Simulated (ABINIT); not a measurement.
# Converging GW for BN (R3m) in ABINIT

Aim: raise bands and screening cutoff together for BN (R3m) and follow gap and time.

Method: LDA and many-body steps on it, plane waves, in ABINIT 10.8.3.

### 1. Starting point

It takes space group R3m (No. 160, trigonal). Conventional cell: a = 2.502 Å, b = 2.502 Å, c = 10.119 Å, α = 90.00°, β = 90.00°, γ = 120.00°. Nearest to B lie 3 N at 1.44 Å. N has 3 B at 1.44 Å nearest. Farther neighbours and most contacts between anions are not listed.

Structure file:

```cif
data_structure
_symmetry_space_group_name_H-M 'P 1'
_symmetry_Int_Tables_number 1
_cell_length_a 3.6693
_cell_length_b 3.6693
_cell_length_c 3.6693
_cell_angle_alpha 39.872
_cell_angle_beta 39.872
_cell_angle_gamma 39.872
_cell_volume 18.29
loop_
_atom_site_label
_atom_site_type_symbol
_atom_site_fract_x
_atom_site_fract_y
_atom_site_fract_z
_atom_site_occupancy
B1 B 0.99967 0.99967 0.99967 1
N2 N 0.33276 0.33276 0.33276 1
```

The cell and positions are those that the Materials Project relaxed with its own functionals (PBE, PBE+U or r2SCAN), kept fixed. This is not the form that BN usually takes at ambient conditions.

### 2. Empty states on the mesh, 8×8×8 mesh, 476 bands

This step: ABINIT 10.8.3; DFT, LDA, plane waves, norm-conserving pseudopotentials.

The sums over transitions need many empty states on a uniform mesh; this step solves for them.

run.abi

```
acell 3*1.0 Angstrom
rprim 
  1.251121783212 0.722335498301 3.372934403305
  -1.251121783212 0.722335498301 3.372934403305
  -0.000000000000 -1.444670996678 3.372934403289
ntypat 2
znucl 5 7
natom 2
typat 1 2
xred 
  0.999671200000 0.999671200000 0.999671200000
  0.332761800000 0.332761800000 0.332761800000
pp_dirpath "pseudos"
pseudos "B.upf, N.upf"
ecut 36
ngkpt 8 8 8
nshiftk 1
shiftk 0 0 0
kptopt 1
chksymbreak 0
irdden 1
istwfk *1
nband 476
prtvol 0
optdriver 6
gwr_task "HDIAGO"
paral_kgb 0
occopt 1
indata_prefix "in"
outdata_prefix "out"
tmpdata_prefix "tmp"
```

The run is started by

```
$ OMP_NUM_THREADS=1 mpirun -n 4 abinit run.abi > log
```

The program printed:

```text
.Version 10.8.3 of ABINIT. v10.8.2 released Aug 2026.

 Symmetries : space group R3 m (#160); Bravais hR (rhombohedral)
[... echo of the input left out ...]
== DATASET  1 ==================================================================
-   mpi_nproc: 4, omp_nthreads: 1 (-1 if OMP is not activated)

--- !DatasetInfo
iteration_state: {dtset: 1, }
dimensions: {natom: 2, nkpt: 65, mband: 476, nsppol: 1, nspinor: 1, nspden: 1, mpw: 1288, }
cutoff_energies: {ecut:  36.0, pawecutdg:  -1.0, }
[...]
Indirect band gap semiconductor
 Fundamental gap:     4.138 (eV)
   VBM:     2.389 (eV) at k: [-1.2500E-01,  5.0000E-01,  1.2500E-01]
   CBM:     6.527 (eV) at k: [ 5.0000E-01,  5.0000E-01,  0.0000E+00]
 Direct gap:         4.836 (eV) at k: [-3.7500E-01,  3.7500E-01,  0.0000E+00]

== END DATASET(S) ==============================================================
================================================================================

 -outvars: echo values of variables after computation  --------
           etotal      0.0000000000E+00
            nband         476
             nkpt          65
          spgroup         160
 [... the other variables as echoed above ...]

 Calculation completed.
```

Wall time 45 s (4 MPI ranks of Arm Neoverse V2, shared host); peak memory 0.64 GiB; 3 min of CPU time.

Numbers from this step:

- gap: 4.138 eV
- k of the valence top: -0.125, 0.5, 0.125
- k of the conduction bottom: 0.5, 0.5, 0
- least direct gap: 4.836 eV
- k points computed: 65
- lowest point of the top converged band, above the valence top: 482.5670 eV

On this mesh the gap is 4.138 eV.

The density comes from a self-consistent run that is not shown.

### 3. Screening, 8×8×8 mesh, 62 bands, screening to 149.7 eV

The RPA dielectric matrix is built and inverted for each q.

This step: RPA screening on LDA, plane waves, norm-conserving pseudopotentials.

run.abi, as its differences from that of step 2:

```diff
@@ -20,10 +20,11 @@
 chksymbreak 0
-irdden 1
 istwfk *1
-nband 476
-prtvol 0
-optdriver 6
-gwr_task "HDIAGO"
-paral_kgb 0
 occopt 1
+irdwfk 1
+optdriver 3
+nband 62
+ecuteps 5.5
+inclvkb 2
+awtr 1
+symchi 1
 indata_prefix "in"
```

The program printed:

```text
.Version 10.8.3 of ABINIT. v10.8.2 released Aug 2026.

 Symmetries : space group R3 m (#160); Bravais hR (rhombohedral)
[... echo of the input left out ...]
== DATASET  1 ==================================================================
-   mpi_nproc: 4, omp_nthreads: 1 (-1 if OMP is not activated)

--- !DatasetInfo
iteration_state: {dtset: 1, }
dimensions: {natom: 2, nkpt: 65, mband: 62, nsppol: 1, nspinor: 1, nspden: 1, mpw: 1288, }
cutoff_energies: {ecut:  36.0, pawecutdg:  -1.0, }
electrons: {nelect:   8.00000000E+00, charge:   0.00000000E+00, occopt:   1.00000000E+00, tsmear:   1.00000000E-02, }

 SCREENING: Calculation of the susceptibility and dielectric matrices

 Based on a program developped by R.W. Godby, V. Olevano, G. Onida, and L. Reining.
 Incorporated in ABINIT by V. Olevano, G.-M. Rignanese, and M. Torrent.
.Using double precision arithmetic ; gwpc =  8

[... cell and pseudopotentials left out ...]
--------------------------------------------------------------------------------

 ==== K-mesh for the wavefunctions ====
 Number of points in the irreducible wedge :    65
[... list of points left out ...]
 Together with  6 symmetry operations and time-reversal symmetry
 yields   512 points in the full Brillouin Zone.

 ==== Q-mesh for the screening function ====
 Number of points in the irreducible wedge :    65
[... list of points left out ...]
 Together with  6 symmetry operations and time-reversal symmetry
 yields   512 points in the full Brillouin Zone.

 setmesh: FFT mesh size selected  =    27x   27x   27
          total number of points  =        19683

 vcoul_init : cutoff-mode = AUXILIARY_FUNCTION
 q-points for optical limit:   1
     1)      0.000010    0.000020    0.000030

- screening: taking advantage of time-reversal symmetry
- Maximum band index for partially occupied states nbvw = 4
- Remaining bands to be divided among processors   nbcw = 58
- Number of bands treated by each node ~14

 Number of electrons calculated from density =    8.0000; Expected =    8.0000
 average of density, n =  0.064818
 r_s =    1.5443
 omega_plasma =   24.5586 [eV]

 calculating chi0 at frequencies [eV] :
  1    0.000000E+00    0.000000E+00
  2    0.000000E+00    2.455859E+01

--------------------------------------------------------------------------------
  q-point number  1        q = ( 0.000000, 0.000000, 0.000000) [r.l.u.]
--------------------------------------------------------------------------------
[... chi0 elements left out ...]
 For q-point:  0.000010 0.000020 0.000030
  dielectric constant =   3.8767
  dielectric constant without local fields =   4.2422

  Average fulfillment of the sum rule on Im[epsilon] for q-point    1 :     83.25  [%]
[... wings left out ...]
  q-point number  2        q = ( 0.125000, 0.000000, 0.000000) [r.l.u.]
--------------------------------------------------------------------------------
[... chi0 elements left out ...]
  Average fulfillment of the sum rule on Im[epsilon] for q-point    2 :     94.82  [%]

 [... 63 further q-points ...]
```

Elapsed: 5.2 min, on 4 MPI ranks; peak memory 1.9 GiB; 21 min of CPU time.

Numbers from this step:

| Item | Value |
| --- | --- |
| ε∞ with local fields, on this mesh, along the program's q direction | 3.877 |
| the same without local fields | 4.242 |
| plasma frequency | 24.56 eV |
| plane waves in the screening matrix | 85 |

Local fields lower ε∞ by 9 %.

### 4. 62 bands, 149.7 eV

The self-energy is evaluated for the states that the input lists, and the levels follow from it, in one-shot runs by the linearised quasiparticle equation.

This step: G0W0 on LDA, plane waves, norm-conserving pseudopotentials.

run.abi, as its differences from that of step 3:

```diff
@@ -23,8 +23,25 @@
 irdwfk 1
-optdriver 3
+optdriver 4
 nband 62
+gwcalctyp 0
+ecutsigx 36
+symsigma 1
+nkptgw 6
+kptgw 
+  -0.1250000000 0.5000000000 0.1250000000
+  0.5000000000 0.5000000000 0.0000000000
+  -0.3750000000 0.3750000000 0.0000000000
+  0.0000000000 0.0000000000 0.0000000000
+  0.5000000000 0.0000000000 0.0000000000
+  0.5000000000 0.5000000000 0.5000000000
+bdgw 
+  3 6
+  3 6
+  3 6
+  3 7
+  3 6
+  3 7
 ecuteps 5.5
-inclvkb 2
-awtr 1
-symchi 1
+irdscr 1
+ppmodel 1
 indata_prefix "in"
```

The program printed:

```text
.Version 10.8.3 of ABINIT. v10.8.2 released Aug 2026.

 Symmetries : space group R3 m (#160); Bravais hR (rhombohedral)
[... echo of the input left out ...]
== DATASET  1 ==================================================================
-   mpi_nproc: 4, omp_nthreads: 1 (-1 if OMP is not activated)

--- !DatasetInfo
iteration_state: {dtset: 1, }
dimensions: {natom: 2, nkpt: 65, mband: 62, nsppol: 1, nspinor: 1, nspden: 1, mpw: 1288, }
cutoff_energies: {ecut:  36.0, pawecutdg:  -1.0, }
electrons: {nelect:   8.00000000E+00, charge:   0.00000000E+00, occopt:   1.00000000E+00, tsmear:   1.00000000E-02, }

 SIGMA: Calculation of the GW corrections

 Based on a program developped by R.W. Godby, V. Olevano, G. Onida, and L. Reining.
 Incorporated in ABINIT by V. Olevano, G.-M. Rignanese, and M. Torrent.
.Using double precision arithmetic ; gwpc =  8

[... cell and pseudopotentials left out ...]
--------------------------------------------------------------------------------

 ==== K-mesh for the wavefunctions ====
 Number of points in the irreducible wedge :    65
[... list of points left out ...]
 Together with  6 symmetry operations and time-reversal symmetry
 yields   512 points in the full Brillouin Zone.

 ==== Q-mesh for screening function ====
 Number of points in the irreducible wedge :    65
[... list of points left out ...]
 Together with  6 symmetry operations and time-reversal symmetry
 yields   512 points in the full Brillouin Zone.

 vcoul_init : cutoff-mode = AUXILIARY_FUNCTION
 q-points for optical limit:   1
     1)      0.000010    0.000020    0.000030
 setmesh: FFT mesh size selected  =    40x   40x   40
          total number of points  =        64000

 Number of electrons calculated from density =    8.0000; Expected =    8.0000
 average of density, n =  0.064818
 r_s =    1.5443
 omega_plasma =   24.5586 [eV]

 === KS Band Gaps ===
  >>>> For spin  1
   Minimum direct gap =   4.8363 [eV], located at k-point      :  -0.3750  0.3750  0.0000
   Fundamental gap    =   4.1379 [eV], Top of valence bands at :  -0.1250  0.5000  0.1250
                                       Bottom of conduction at :   0.5000  0.5000  0.0000
 SIGMA fundamental parameters:
 PLASMON POLE MODEL  1
 number of plane-waves for SigmaX                 1259
 number of plane-waves for SigmaC and W             85
 number of plane-waves for wavefunctions          1259
 number of bands                                    62
 number of independent spin polarizations            1
 number of spinorial components                      1
 number of k-points in IBZ                          65
 number of q-points in IBZ                          65
 number of symmetry operations                       6
 number of k-points in BZ                          512
 number of q-points in BZ                          512
 number of frequencies for dSigma/dE                 9
 frequency step for dSigma/dE [eV]                0.25
 number of omega for Sigma on real axis              0
 max omega for Sigma on real axis  [eV]           0.00
 zcut for avoiding poles [eV]                     0.10

 EPSILON^-1 parameters (SCR file):
 dimension of the eps^-1 matrix on file             85
 dimension of the eps^-1 matrix used                85
 number of plane-waves for wavefunctions          1259
 number of bands                                    62
 number of q-points in IBZ                          65
 number of frequencies                               2
 number of real frequencies                          1
 number of imag frequencies                          1

 matrix elements of self-energy operator (all in [eV])

 Perturbative Calculation

--- !SelfEnergy_ee
iteration_state: {dtset: 1, }
kpoint     : [  -0.125,    0.500,    0.125, ]
spin       : 1
KS_gap     :    4.846
QP_gap     :    6.553
Delta_QP_KS:    1.707
data: !SigmaeeData |
     Band     E0 <VxcDFT>   SigX SigC(E0)      Z dSigC/dE  Sig(E)    E-E0       E
        3  -4.056 -16.240 -22.687   4.385   0.784  -0.275 -17.857  -1.617  -5.672
        4   2.389 -16.492 -19.955   2.478   0.802  -0.248 -17.282  -0.789   1.600
        5   7.236 -11.280  -5.741  -4.426   0.824  -0.213 -10.363   0.918   8.153
        6  14.066  -9.745  -3.916  -4.637   0.833  -0.201  -8.752   0.993  15.059

--- !SelfEnergy_ee
iteration_state: {dtset: 1, }
kpoint     : [   0.500,    0.500,    0.000, ]
spin       : 1
KS_gap     :    5.326
QP_gap     :    7.155
Delta_QP_KS:    1.829
data: !SigmaeeData |
     Band     E0 <VxcDFT>   SigX SigC(E0)      Z dSigC/dE  Sig(E)    E-E0       E
        3  -1.762 -17.242 -22.805   3.929   0.795  -0.258 -18.541  -1.299  -3.061
        4   1.201 -15.176 -19.021   2.636   0.802  -0.247 -16.145  -0.969   0.232
[...]
--- !SelfEnergy_ee
iteration_state: {dtset: 1, }
kpoint     : [  -0.375,    0.375,    0.000, ]
spin       : 1
KS_gap     :    4.836
QP_gap     :    6.570
Delta_QP_KS:    1.734
data: !SigmaeeData |
     Band     E0 <VxcDFT>   SigX SigC(E0)      Z dSigC/dE  Sig(E)    E-E0       E
[...]
--- !SelfEnergy_ee
iteration_state: {dtset: 1, }
kpoint     : [   0.000,    0.000,    0.000, ]
spin       : 1
KS_gap     :    6.183
QP_gap     :    7.952
Delta_QP_KS:    1.769
data: !SigmaeeData |
     Band     E0 <VxcDFT>   SigX SigC(E0)      Z dSigC/dE  Sig(E)    E-E0       E
[...]
--- !SelfEnergy_ee
iteration_state: {dtset: 1, }
kpoint     : [   0.500,    0.000,    0.000, ]
spin       : 1
KS_gap     :    5.778
QP_gap     :    7.613
Delta_QP_KS:    1.836
data: !SigmaeeData |
     Band     E0 <VxcDFT>   SigX SigC(E0)      Z dSigC/dE  Sig(E)    E-E0       E
[...]
--- !SelfEnergy_ee
iteration_state: {dtset: 1, }
kpoint     : [   0.500,    0.500,    0.500, ]
spin       : 1
KS_gap     :   11.125
QP_gap     :   13.605
Delta_QP_KS:    2.480
data: !SigmaeeData |
     Band     E0 <VxcDFT>   SigX SigC(E0)      Z dSigC/dE  Sig(E)    E-E0       E
[...]
5  12.203 -13.606  -6.978  -4.903   0.801  -0.249 -12.224   1.382  13.585
        6  13.994 -14.323  -7.384  -4.884   0.827  -0.209 -12.624   1.699  15.693
        7  13.994 -14.323  -7.384  -4.884   0.827  -0.209 -12.624   1.699  15.693

== END DATASET(S) ==============================================================
================================================================================

 -outvars: echo values of variables after computation  --------
           etotal      0.0000000000E+00
            nband          62
             nkpt          65
          spgroup         160
 [... the other variables as echoed above ...]

 Calculation completed.
```

Run time: 35 s. Hardware: 4 MPI ranks; peak memory 2 GiB.

This step gave:

```yaml
g0w0_gap_on_the_mesh: 5.787 eV
starting_gap_on_the_mesh: 4.138 eV
k_of_the_valence_top: -0.125, 0.5, 0.125
k_of_the_conduction_bottom: 0.5, 0.5, 0
z_at_the_valence_top: 0.802
z_at_the_conduction_bottom: 0.833
least_direct_g0w0_gap_on_the_computed_points: 6.553 eV
```

The gap on the mesh goes from 4.14 eV to 5.79 eV, a correction of +1.65 eV.

### 5. Screening, 8×8×8 mesh, 96 bands, screening to 203.5 eV

This step: RPA screening on LDA, plane waves, norm-conserving pseudopotentials.

run.abi

```
acell 3*1.0 Angstrom
rprim 
  1.251121783212 0.722335498301 3.372934403305
  -1.251121783212 0.722335498301 3.372934403305
  -0.000000000000 -1.444670996678 3.372934403289
ntypat 2
znucl 5 7
natom 2
typat 1 2
xred 
  0.999671200000 0.999671200000 0.999671200000
  0.332761800000 0.332761800000 0.332761800000
pp_dirpath "pseudos"
pseudos "B.upf, N.upf"
ecut 36
ngkpt 8 8 8
nshiftk 1
shiftk 0 0 0
kptopt 1
chksymbreak 0
istwfk *1
occopt 1
irdwfk 1
optdriver 3
nband 96
ecuteps 7.48
inclvkb 2
awtr 1
symchi 1
indata_prefix "in"
outdata_prefix "out"
tmpdata_prefix "tmp"
```

The program printed:

```text
.Version 10.8.3 of ABINIT. v10.8.2 released Aug 2026.

 Symmetries : space group R3 m (#160); Bravais hR (rhombohedral)
[... echo of the input left out ...]
== DATASET  1 ==================================================================
-   mpi_nproc: 4, omp_nthreads: 1 (-1 if OMP is not activated)

--- !DatasetInfo
iteration_state: {dtset: 1, }
dimensions: {natom: 2, nkpt: 65, mband: 96, nsppol: 1, nspinor: 1, nspden: 1, mpw: 1288, }
cutoff_energies: {ecut:  36.0, pawecutdg:  -1.0, }
electrons: {nelect:   8.00000000E+00, charge:   0.00000000E+00, occopt:   1.00000000E+00, tsmear:   1.00000000E-02, }

 SCREENING: Calculation of the susceptibility and dielectric matrices

 Based on a program developped by R.W. Godby, V. Olevano, G. Onida, and L. Reining.
 Incorporated in ABINIT by V. Olevano, G.-M. Rignanese, and M. Torrent.
.Using double precision arithmetic ; gwpc =  8

[... cell and pseudopotentials left out ...]
--------------------------------------------------------------------------------

 ==== K-mesh for the wavefunctions ====
 Number of points in the irreducible wedge :    65
[... list of points left out ...]
 Together with  6 symmetry operations and time-reversal symmetry
 yields   512 points in the full Brillouin Zone.

 ==== Q-mesh for the screening function ====
 Number of points in the irreducible wedge :    65
[... list of points left out ...]
 Together with  6 symmetry operations and time-reversal symmetry
 yields   512 points in the full Brillouin Zone.

 setmesh: FFT mesh size selected  =    27x   27x   27
          total number of points  =        19683

 vcoul_init : cutoff-mode = AUXILIARY_FUNCTION
 q-points for optical limit:   1
     1)      0.000010    0.000020    0.000030

- screening: taking advantage of time-reversal symmetry
- Maximum band index for partially occupied states nbvw = 4
- Remaining bands to be divided among processors   nbcw = 92
- Number of bands treated by each node ~23

 Number of electrons calculated from density =    8.0000; Expected =    8.0000
 average of density, n =  0.064818
 r_s =    1.5443
 omega_plasma =   24.5586 [eV]

 calculating chi0 at frequencies [eV] :
  1    0.000000E+00    0.000000E+00
  2    0.000000E+00    2.455859E+01

--------------------------------------------------------------------------------
  q-point number  1        q = ( 0.000000, 0.000000, 0.000000) [r.l.u.]
--------------------------------------------------------------------------------
[... chi0 elements left out ...]
 For q-point:  0.000010 0.000020 0.000030
  dielectric constant =   3.8718
  dielectric constant without local fields =   4.2429

  Average fulfillment of the sum rule on Im[epsilon] for q-point    1 :     90.57  [%]
[... wings left out ...]
  q-point number  2        q = ( 0.125000, 0.000000, 0.000000) [r.l.u.]
--------------------------------------------------------------------------------
[... chi0 elements left out ...]
  Average fulfillment of the sum rule on Im[epsilon] for q-point    2 :     97.64  [%]

 [... 63 further q-points ...]
```

Wall time 8.7 min (4 MPI ranks); peak memory 2.7 GiB; 35 min of CPU time.

Numbers from this step:

```yaml
eps_infinity_with_local_fields_on_this_mesh_along_the_program_s_q_direction: 3.872
the_same_without_local_fields: 4.243
plasma_frequency: 24.56 eV
plane_waves_in_the_screening_matrix: 109
```

(Continued in part 2 of 2.)

[Paths, hosts, dates, memory and timing lines, banners, echoed tables and standing remarks are left out of the program output.]

[Logs are printed without paths, hosts, clocks, repeated set-up lines and the standing remarks that a program may print on its own settings, such as how far it seeks lower states.]

[Runs of the session that timed out or met a known fault of the program may be left out.]

[Hosts, paths, dates, database ids (printed as entryN), source tags and the programs' standing remarks are cut or masked in the printed files.]

[G0W0 gaps are taken among the corrected bands and points alone; a level outside them can change the order at an edge.]

[Where the unnamed code stands beside ABINIT at settings called matched, ABINIT's density can come from a denser mesh and the files from another edition; pairs whose starting gaps differed by over 0.03 eV were left out, so agreement reads better than it is.]
